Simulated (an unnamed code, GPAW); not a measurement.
# Reading EPR parameters

A 3d ion replaces Ga in GaN, and the cell's charge is +0. A calculation (PBE+U, spin-orbit coupling in second variation, the unnamed code) gives:

* S: 5/2
* g: 2.0129 (mean; the three values lie within 0.0002)
* D: -0.0616 cm⁻¹ (-1.85 GHz)
* moment in its sphere: 3.63 μB

Q: Name the magnetic ion and its oxidation state.

The centre is Fe³⁺ on a Ga site. The spin sits on Fe, with 4 N at 1.97 Å round it. The site and the cell's charge make the ion 3+. The high-spin ion of that charge with S = 5/2 in this row is Fe³⁺ high-spin d⁵. Low-spin ions are left aside. The shift from the free-electron value is small, as for a half-filled shell without orbital momentum.

Measured cost of this study's runs, whether or not they are used above, on shared hosts:

| program | run | level | formula | atoms | k-mesh | cutoff | hardware | runs | wall time |
| --- | --- | --- | --- | --- | --- | --- | --- | --- | --- |
| unnamed code | relaxation of atoms and fields at the nuclei | PBE+U, spin-polarised | Ga11FeN12 | 24 | 2×2×1 | 420 eV | 8 threads of Arm Neoverse V1 | 1 | 9.9 s |
| unnamed code | SCF, magnetic anisotropy and fields at the nuclei | PBE+U, spin-polarised | Ga11FeN12 | 24 | 3×3×2 | 420 eV | 8 threads of Arm Neoverse V1 | 4 | 2.1 to 2.2 min each |
| unnamed code | relaxation of atoms and fields at the nuclei | PBE+U, spin-polarised | Ga5FeN6 | 12 | 2×2×2 | 420 eV | 8 threads of Arm Neoverse V1 | 1 | 5 s |
| unnamed code | SCF, magnetic anisotropy and fields at the nuclei | PBE+U, spin-polarised | Ga5FeN6 | 12 | 3×3×3 | 420 eV | 8 threads of Arm Neoverse V1 | 1 | 50 s |
| unnamed code | SCF, magnetic anisotropy and fields at the nuclei | PBE, spin-polarised | Ga11FeN12 | 24 | 3×3×2 | 420 eV | 8 threads of Arm Neoverse V1 | 1 | 2.1 min |
| unnamed code | SCF, magnetic anisotropy and fields at the nuclei | LDA, spin-polarised | Ga11FeN12 | 24 | 3×3×2 | 420 eV | 8 threads of Arm Neoverse V1 | 1 | 66 s |
| unnamed code | SCF, magnetic anisotropy and fields at the nuclei | r2SCAN, spin-polarised | Ga11FeN12 | 24 | 3×3×2 | 500 eV | 8 threads of Arm Neoverse V1 | 1 | 93 s |
| unnamed code | SCF, magnetic anisotropy and fields at the nuclei (altered settings) | PBE+U, spin-polarised | Ga11FeN12 | 24 | 3×3×2 | 420 eV | 8 threads of Arm Neoverse V1 | 2 | 2.1 to 2.2 min each |
| unnamed code | SCF, magnetic anisotropy and fields at the nuclei | PBE+U, spin-polarised | Ga11FeN12 | 24 | 4×4×2 | 420 eV | 8 threads of Arm Neoverse V1 | 1 | 2.4 min |
| unnamed code | SCF, magnetic anisotropy and fields at the nuclei | PBE+U, spin-polarised | Ga11FeN12 | 24 | 3×3×2 | 750 eV | 8 threads of Arm Neoverse V1 | 1 | 3.1 min |
| unnamed code | SCF, magnetic anisotropy and fields at the nuclei | PBEsol+U, spin-polarised | Ga11FeN12 | 24 | 3×3×2 | 420 eV | 8 threads of Arm Neoverse V1 | 1 | 2.2 min |
| unnamed code | SCF, magnetic anisotropy and fields at the nuclei | PBE+U, spin-polarised | Ga11FeN12 | 24 | 3×3×2 | 3600 eV | 8 threads of Arm Neoverse V1 | 1 | 18 min |
| unnamed code | SCF and fields at the nuclei | HSE06, spin-polarised | Ga11FeN12 | 24 | 2×2×1 | 420 eV | 8 threads of Arm Neoverse V1 | 1 | 56 s |

[Hosts, paths, dates, database ids (printed as entryN), source tags and the programs' standing remarks are cut or masked in the printed files.]
